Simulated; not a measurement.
**GdP2Ru2: parallel and opposed starts**

Wanted: the moments of GdP2Ru2 and the energy of each order that was tried.

Calculated with an electronic-structure code; LDA with U = 6 eV on Gd f; plane-wave spin-polarised DFT, collinear, default PAW files, self-consistent single point.

This is a report of a sequence of runs, with most program output left out.

In doubt: couplings from runs with rigid moments are approximate, which bears on exchange couplings and what follows from them.

## (1) The structure

It takes space group I4/mmm (No. 139, tetragonal). The conventional cell has a = 4.040 Å, b = 4.040 Å, c = 9.659 Å, α = 90.00°, β = 90.00°, γ = 90.00°. Nearest to Gd lie 10 P at 3.11 to 3.60 Å and 8 Ru at 3.15 Å. Nearest to P lie 4 Ru at 2.34 Å and 1 P at 2.46 Å and 5 Gd at 3.11 to 3.60 Å. Nearest to Ru lie 4 P at 2.34 Å and 4 Ru at 2.86 Å and 4 Gd at 3.15 Å. Farther neighbours are not listed.

## (2) Order 1, typed as ferro +

The first start has every moment pointing the same way.

The input, input.yaml:

```yaml
crystal:
  lattice:
    - [-2.0202268872, 2.0202268872, 4.8294742622]
    - [2.0202268872, -2.0202268872, 4.8294742622]
    - [2.0202268872, 2.0202268872, -4.8294742622]
  atoms:
    - { symbol: Gd, position: [0.0, 0.0, 0.0], spin: 7.0 }
    - { symbol: P, position: [0.37242609, 0.37242609, 0.0] }
    - { symbol: P, position: [0.62757391, 0.62757391, 0.0] }
    - { symbol: Ru, position: [0.25, 0.75, 0.5] }
    - { symbol: Ru, position: [0.75, 0.25, 0.5] }
magnetization:
  spin_polarized: true
kpoints:
  mp_grid: { grid: [14, 14, 14] }
hamiltonian:
  xc: lda
  hubbard:
    sites: [{ species: Gd, l: f, u_eff: 6.0 }]
    projectors: ortho-atomic
scf:
  occupations: { method: fermi_dirac, width: 0.1 }
  lower_state_search: "off"
checkpoint:
  write: ground.run
  compress: false
  write_wavefunctions: false
  write_every: 100000
```

Launch:

```console
$ dft run input.yaml --threads 4 --pin off --max-ram 8192MiB --backend cpu --events-out ev --progress --plain --runs-dir out
```

Run time: 23 s. Hardware: 4 threads of Intel Xeon 6975P-C (Granite Rapids), shared host; peak memory 1.5 GiB; 82 s of CPU time.

Site moment by atom:

```csv
atom,site moment (μB)
Gd1,7.07
P2,-0.01
P3,-0.01
Ru4,-0.01
Ru5,-0.01
```

The run ends ferromagnetic, with moments up to 7.07 μB.

## (3) Run 2 (antiferro q=(0,0,1/2) +−)

Wavevectors q are in fractions of the reciprocal vectors of the first cell as typed.

Now an order with opposed moments, at the same cutoff and smearing.

This order needs a doubled cell of 10 atoms.

input.yaml, the sections that differ from step 2:

```yaml
crystal:
  lattice:
    - [-2.0202268872, 2.0202268872, 4.8294742622]
    - [2.0202268872, -2.0202268872, 4.8294742622]
    - [4.0404537744, 4.0404537744, -9.6589485244]
  atoms:
    - { symbol: Gd, position: [0.0, 0.0, 0.0], spin: 7.0 }
    - { symbol: Gd, position: [0.0, 0.0, 0.5], spin: -7.0 }
    - { symbol: P, position: [0.37242609, 0.37242609, 0.0] }
    - { symbol: P, position: [0.37242609, 0.37242609, 0.5] }
    - { symbol: P, position: [0.62757391, 0.62757391, 0.0] }
    - { symbol: P, position: [0.62757391, 0.62757391, 0.5] }
    - { symbol: Ru, position: [0.25, 0.75, 0.25] }
    - { symbol: Ru, position: [0.25, 0.75, 0.75] }
    - { symbol: Ru, position: [0.75, 0.25, 0.25] }
    - { symbol: Ru, position: [0.75, 0.25, 0.75] }
kpoints:
  mp_grid: { grid: [14, 14, 7] }
# magnetization, hamiltonian, scf, checkpoint: as in step 2
```

It took 40 s on 4 threads; peak memory 4.1 GiB.

Site moment by atom:

| atom | site moment (μB) |
| --- | --- |
| Gd1 | 7.08 |
| Gd2 | -7.08 |
| P3 | 0.00 |
| P4 | 0.00 |
| P5 | 0.00 |
| P6 | 0.00 |
| Ru7 | 0.00 |
| Ru8 | 0.00 |
| Ru9 | 0.00 |
| Ru10 | 0.00 |

The run ends antiferromagnetic, with moments up to 7.08 μB, 0.855 meV an atom below the first run in free energy.

## (4) Start 3: antiferro q=(1/2,1/2,1/2) +−

A self-consistent run from these starting moments shows which magnetic state they lead to.

The cell is doubled to 10 atoms to hold this order.

This run holds the same structure in another cell (a 5.611 → 11.223 Å, b 5.611 → 9.659 Å, c 11.223 → 4.040 Å, α 137.8 → 90.0°, β 137.8 → 68.9°, γ 61.2 → 30.6°).

input.yaml, the sections that differ from step 3:

```yaml
crystal:
  lattice:
    - [-4.0404537744, 4.0404537744, 9.6589485244]
    - [0.0, 0.0, 9.6589485244]
    - [0.0, 4.0404537744, 0.0]
  atoms:
    - { symbol: Gd, position: [0.0, 0.0, 0.0], spin: 7.0 }
    - { symbol: Gd, position: [0.5, 0.0, 0.0], spin: -7.0 }
    - { symbol: P, position: [0.0, 0.37242609, 0.0] }
    - { symbol: P, position: [0.5, 0.37242609, 0.0] }
    - { symbol: P, position: [0.0, 0.62757391, 0.0] }
    - { symbol: P, position: [0.5, 0.62757391, 0.0] }
    - { symbol: Ru, position: [0.5, 0.75, 0.5] }
    - { symbol: Ru, position: [0.0, 0.75, 0.5] }
    - { symbol: Ru, position: [0.0, 0.25, 0.5] }
    - { symbol: Ru, position: [0.5, 0.25, 0.5] }
kpoints:
  mp_grid: { grid: [7, 14, 14] }
# magnetization, hamiltonian, scf, checkpoint: as in step 3
```

Wall time 26 s (4 threads); peak memory 2.8 GiB.

Site moment by atom:

```csv
atom,site moment (μB)
Gd1,7.07
Gd2,-7.07
P3,0.01
P4,-0.01
P5,0.01
P6,-0.01
Ru7,0.00
Ru8,0.00
Ru9,0.00
Ru10,0.00
```

The run ends antiferromagnetic, with moments up to 7.07 μB, 0.919 meV an atom below the first run in free energy.

## (5) Start 4: antiferro q=(0,1/2,0) +−

This order needs a doubled cell of 10 atoms.

This run holds the same structure in another cell (a 11.223 → 5.611 Å, b 9.659 → 11.223 Å, c 4.040 → 5.611 Å, α 90.0 → 137.8°, β 68.9 → 137.8°, γ 30.6 → 61.2°).

input.yaml, the sections that differ from step 4:

```yaml
crystal:
  lattice:
    - [-2.0202268872, 2.0202268872, 4.8294742622]
    - [4.0404537744, -4.0404537744, 9.6589485244]
    - [2.0202268872, 2.0202268872, -4.8294742622]
  atoms:
    - { symbol: Gd, position: [0.0, 0.0, 0.0], spin: 7.0 }
    - { symbol: Gd, position: [0.0, 0.5, 0.0], spin: -7.0 }
    - { symbol: P, position: [0.37242609, 0.186213045, 0.0] }
    - { symbol: P, position: [0.37242609, 0.686213045, 0.0] }
    - { symbol: P, position: [0.62757391, 0.313786955, 0.0] }
    - { symbol: P, position: [0.62757391, 0.813786955, 0.0] }
    - { symbol: Ru, position: [0.25, 0.375, 0.5] }
    - { symbol: Ru, position: [0.25, 0.875, 0.5] }
    - { symbol: Ru, position: [0.75, 0.125, 0.5] }
    - { symbol: Ru, position: [0.75, 0.625, 0.5] }
kpoints:
  mp_grid: { grid: [14, 7, 14] }
# magnetization, hamiltonian, scf, checkpoint: as in step 4
```

It took 61 s on 4 threads; peak memory 6.3 GiB.

The run ends antiferromagnetic, with moments up to 7.07 μB, 0.574 meV an atom below the first run in free energy.

## (6) The states side by side

Lowest of the starts tried; no proof of the ground state. Ranking, by row:

```
                 typed order        final state  order kept  energy over the lowest (meV an atom)  energy (meV a magnetic atom)  largest moment (μB)  net moment (μB a cell)  atoms
antiferro q=(1/2,1/2,1/2) +-  antiferromagnetic         yes                                     0                             0                7.073                       0     10
    antiferro q=(0,0,1/2) +-  antiferromagnetic         yes                                 0.063                         0.317                7.076                       0     10
    antiferro q=(0,1/2,0) +-  antiferromagnetic         yes                                 0.344                         1.721                7.071                       0     10
                     ferro +      ferromagnetic         yes                                 0.919                         4.593                7.066                   7.119      5
```

## (7) Check by the couplings

Couplings from a run on the lowest state (rigid moments), the nearest shells, then any above a tenth of the largest J:

```csv
pair,distance (Å),mean J (meV),range within the shell (meV)
Gd–Gd,4.04,-0.258,0
Gd–Gd,5.61,-0.235,0
Gd–Gd,5.71,0.00657,0
Gd–Gd,8.01,-0.0157,0
Gd–Gd,8.08,0.0307,0
Gd–Gd,9.03,0.0116,0
Gd–Gd,9.66,-0.0364,0
Gd–Gd,9.84,0.00634,0
```

With E = −Σ J e·e over ordered pairs, summed pair by pair out to 11.38 Å, the orders cost (meV a magnetic atom):

```csv
typed order,self-consistent,from the couplings
"antiferro q=(1/2,1/2,1/2) +-",0.0,0.0
"antiferro q=(0,0,1/2) +-",0.3,-0.2
"antiferro q=(0,1/2,0) +-",1.7,0.9
ferro +,4.6,4.2
```

## (8) Summary of results

* lowest state found: antiferromagnetic (typed antiferro q=(1/2,1/2,1/2) +−)
* largest site moment in that state: 7.07 μB
* net moment a cell in that state: 0 μB
* next state: antiferromagnetic, 0.317 meV a magnetic atom higher

**Reading.** Of the runs that finished, the antiferromagnetic state from the start «antiferro q=(1/2,1/2,1/2) +−» lies lowest, with moments up to 7.07 μB, 0.32 meV a magnetic atom below the next, another antiferromagnetic state. The two lowest states lie so close that the mesh, the functional or spin–orbit coupling could swap them. The moments on Gd change by no more than 1 % between the orders, so they keep their size. The couplings rank the orders otherwise than the self-consistent runs; why was not tested. These are free energies at a smearing of 0.1 eV; extrapolated to zero width the step to the next state is 0.539 meV a magnetic atom.

Caveats: Only free energies at a smearing of 0.1 eV are compared; with states at the Fermi level the differences shift at zero width. Only 4 distinct end states were reached, which is no proof of the ground state: further patterns and wavevectors are not in the ranking. The cell is a computed entry of a database, at its computed volume; whether it is the phase that this substance takes at low temperature was not checked, so the results belong to this structure alone. The program's own search for lower states was off in the run that this rests on. The 4f shell is half filled, so it carries no orbital moment to first order.

[Logs and program files are shortened in this print: banners, set-up blocks, solver, clock and traceback lines can be left out without a mark of their own.]

[Logs are printed without paths, hosts, clocks, repeated set-up lines and the standing remarks that a program may print on its own settings, such as how far it seeks lower states.]

[Hosts, paths, dates, database ids (printed as entryN), source tags and the programs' standing remarks are cut or masked in the printed files.]

[Where a cell is said to come from a database of computed structures, the database is the Materials Project.]
